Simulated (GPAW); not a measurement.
# CaS (Oldhamite): G0W0 with GPAW, start to end, part 2 of 2

Aim: the G0W0 gap of CaS (Oldhamite) on LDA, step by step.

GPAW 26.7.0; LDA and many-body steps on it, plane waves. Known limits of the many-body steps: not at the basis limit.

So far. Step 3 (Bands along the symmetry lines): The gap is 2.164 eV, as in the run before at this level. Step 4 (Empty states on the mesh, 6×6×6 mesh, 251 bands): On this mesh the gap is 2.164 eV.

The database entry behind the starting cell differs from later determinations by our own check (0.1 to 0.3 % short, probably kX units), so it need not match the best structure at ambient conditions.

## (5) Screening and self-energy, 6×6×6 mesh, 241 bands, screening to 175 eV

G0W0 replaces the xc potential by the self-energy, built once from these orbitals. Only a window of levels is corrected, while the sums run over the empty bands that the input names.

This step: G0W0 on LDA, plane waves, PAW.

run.py

```python
import json
import numpy as np
from gpaw.mpi import world
from gpaw.response.g0w0 import G0W0

gw = G0W0('full.gpw',
    filename='gw',
    kpts=[0, 12],
    bands=(6, 10),
    ecut=175,
    nbands=241,
    integrate_gamma='WS',
    ppa=True)
gw.calculate()
res = {mode: {k: v for k, v in r.items() if k != 'sigma_eskwn'}
       for mode, r in gw.all_results.items()}

if world.rank == 0:
    with open('result.json', 'w') as f:
        json.dump(res, f, default=lambda x: x.tolist())
```

Started as:

```sh
$ mpirun -n 8 gpaw python run.py
```

Numbers of over 12 decimals in the logs are rounded to 6 here.

What it wrote:

```text
Using integrator: PointIntegrator
FrequencyGridDescriptor(from 0.000+0.000j to 0.000+27.211j eV, 2 points)
Nonperiodic BCs:  [False False False]
Using integrator: PointIntegrator
FrequencyGridDescriptor(from 0.000+0.000j to 0.000+27.211j eV, 2 points)
Nonperiodic BCs:  [False False False]
  ___  _ _ _
 |   || | | |
 | | || | | |
 |__ ||_____|
 |___|

BZ k-points: Symmetries present (total): 48

  [... matrices ...]
216 k-points: 6 x 6 x 6 Monkhorst-Pack grid + [1/12,1/12,1/12]
16 k-points in the irreducible part of the Brillouin zone
       k-points in crystal coordinates                weights
   0:     0.00000000    0.00000000    0.00000000          1/216
   1:     0.16666667    0.16666667    0.00000000          6/216
   2:     0.16666667    0.16666667    0.16666667          8/216
   3:     0.33333333    0.16666667    0.16666667         12/216
   4:     0.33333333    0.33333333   -0.33333333         12/216
   5:     0.33333333    0.33333333    0.00000000          6/216
   6:     0.33333333    0.33333333    0.16666667         24/216
   7:     0.33333333    0.33333333    0.33333333          8/216
   8:     0.50000000    0.33333333   -0.33333333         24/216
   9:     0.50000000    0.33333333   -0.16666667         12/216
          ...
  15:     0.50000000    0.50000000    0.50000000          4/216

Distributing spins, k-points and bands (1 x 2 x 4) over 8 processes
Number of blocks: 1

Quasi particle states:
k-points (IBZ indices): [0, 12]
Band range: (6, 10)
  [... matrices ...]
Computational parameters:
Plane wave cut-off: 175 eV
Number of bands: 241
Coulomb cutoff: None
Broadening: 0.1 eV

fxc modes: GW
Kernel: RPA
Using Godby-Needs plasmon-pole approximation:
  Fitting energy: i*E0, E0 = 1.000 Hartree
Summing all q:

Calculating screened Coulomb potential
No Coulomb truncation
FrequencyGridDescriptor(from 0.000+0.000j to 0.000+27.211j eV, 2 points)
Removing empty qpoint cache files...

Calculating chi0 body with:
    Ground state adapter containing:
    Number of spins: 1
    Number of kpoints: 216
    Number of irreducible kpoints: 16
    Number of completely occupied states: 8
    Number of partially occupied states: 8
    Occupied states memory: 0.9765625 M / cpu

    Linear response parametrization:
    q_c: [1.3877787807814457e-17, 1.3877787807814457e-17, 1.3877787807814457e-17]
    Number of frequency points: 2
    Planewave cutoff: 175.0
    Number of bands: 241
    Number of planewaves: 259
    Broadening (eta): 1e-06
    comm.size: 8
    kncomm.size: 8
    blockcomm.size: 1

    Memory estimate of potentially large arrays:
        chi0_wGG: 2.047150 M / cpu
Integrating chi0 body.

Symmetries of q_c:
    Direct symmetries (Uq -> q): 48
    Indirect symmetries (TUq -> q): 0
In total 48 allowed symmetries.

  [... matrices ...]
16 groups of equivalent kpoints. 92.592593% reduction.

Integral kind: response function
Integrating chi0 head and wings.

Symmetries of q_c:
    Direct symmetries (Uq -> q): 48
    Indirect symmetries (TUq -> q): 0
In total 48 allowed symmetries.

  [... matrices ...]
16 groups of equivalent kpoints. 92.592593% reduction.

Integral kind: response function wings

Calculating chi0 body with:
    Ground state adapter containing:
    Number of spins: 1
    Number of kpoints: 216
    Number of irreducible kpoints: 16
    Number of completely occupied states: 8
    Number of partially occupied states: 8
[... the further q-points ...]

Results:
f:      Occupation numbers
eps:     KS-eigenvalues [eV]
vxc:     KS vxc [eV]
exx:     Exact exchange [eV]
sigma:   Self-energies [eV]
dsigma:  Self-energy derivatives
Z:       Renormalization factors
qp:      QP-energies [eV]

k-point 0 (0): (0.000, 0.000, 0.000)                GW
band       f     eps     vxc     exx   sigma  dsigma       Z      qp
                                                                   GW
   6   1.000   4.006 -15.356 -18.011   1.517  -0.275   0.784   3.113
   7   1.000   4.006 -15.356 -18.011   1.517  -0.275   0.784   3.113
   8   0.000   7.909 -11.714  -6.936  -4.056  -0.220   0.820   8.501
   9   0.000   7.982 -13.344  -6.777  -4.508  -0.232   0.812   9.653

k-point 1 (12): (0.500, 0.500, 0.000)                GW
band       f     eps     vxc     exx   sigma  dsigma       Z      qp
                                                                   GW
   6   1.000   3.179 -14.695 -17.749   1.800  -0.279   0.782   2.200
   7   1.000   3.179 -14.695 -17.749   1.800  -0.279   0.782   2.200
   8   0.000   6.170 -11.115  -5.877  -3.857  -0.218   0.821   7.305
   9   0.000   9.458 -16.464  -8.967  -4.746  -0.241   0.806  11.675
```

Wall time 3.5 min (8 MPI ranks of AMD EPYC 7R43, shared host); peak memory 2.3 GiB.

This step gave:

```yaml
g0w0_gap_on_the_points_computed: 4.192 eV
least_direct_g0w0_gap_on_the_computed_points: 5.105 eV
z_at_the_valence_top: 0.7844
z_at_the_conduction_bottom: 0.8211
starting_gap_on_the_mesh: 2.164 eV
k_of_the_valence_top: 0, 0, 0
k_of_the_conduction_bottom: 0.5, 0.5, 0
```

The gap on the mesh goes from 2.16 eV to 4.19 eV, a correction of +2.03 eV.

Limits: finite bands, cutoff and mesh. v1 is the top filled band, c1 the lowest empty one. Levels before and after the correction, in eV, zero at the valence-band top of each column:

```
           conduction bottom  valence top
Kohn-Sham               2.16         0.00
     G0W0               4.19         0.00
```

|  | level | energy (eV) |
| --- | --- | --- |
| Kohn-Sham | Γ v2-v1 | 0.000 |
| Kohn-Sham | Γ c1 | 3.903 |
| Kohn-Sham | Γ c2 | 3.976 |
| Kohn-Sham | (0.5 0.5 0) v2-v1 | -0.827 |
| Kohn-Sham | (0.5 0.5 0) c1 | 2.164 |
| Kohn-Sham | (0.5 0.5 0) c2 | 5.452 |
| G0W0 | Γ v2-v1 | 0.000 |
| G0W0 | Γ c1 | 5.388 |
| G0W0 | Γ c2 | 6.540 |
| G0W0 | (0.5 0.5 0) v2-v1 | -0.913 |
| G0W0 | (0.5 0.5 0) c1 | 4.192 |
| G0W0 | (0.5 0.5 0) c2 | 8.562 |

## (6) Where the time went

Times are wall times on 8 MPI ranks of AMD EPYC 7R43, shared host, good to a factor of about two.

```
                          step     time  share  memory (GiB)
                  ground state    7.8 s    3 %           1.2
bands along the symmetry lines    7.5 s    3 %           1.2
      empty states on the mesh     10 s    4 %           1.7
     screening and self-energy  3.5 min   89 %           2.3
```

## (7) Outcome

```yaml
lda_gap: 2.16 eV, indirect
g0w0_gap_on_the_mesh: 4.19 eV
gw_settings: 6×6×6 mesh, 241 bands, screening to 175 eV, Godby-Needs plasmon pole
known_limits: not at the basis limit
```

G0W0 moves the gap on the mesh from 2.16 eV to 4.19 eV (+2.03 eV), with Z of 0.78 and 0.82 at the edges. Only 2 of the mesh's irreducible points were corrected, so a valley elsewhere could overtake. The dearest step here is «screening and self-energy». Bands and cutoff are finite, so the gap is not at the basis limit. The miss can reach some tenths of an eV and take either sign; the mesh is an error of its own. These stock PAW sets were not made for GW. In the G0W0 run levels were corrected at 2 k points alone, so a gap called «on the mesh» is the least over those, and an edge elsewhere would be missed.

[Paths, hosts, dates, memory and timing lines, banners, echoed tables and standing remarks are left out of the program output.]

[Logs are printed without paths, hosts, clocks, repeated set-up lines and the standing remarks that a program may print on its own settings, such as how far it seeks lower states.]

[Runs of the session that timed out or met a known fault of the program may be left out.]

[Hosts, paths, dates, database ids (printed as entryN), source tags and the programs' standing remarks are cut or masked in the printed files.]
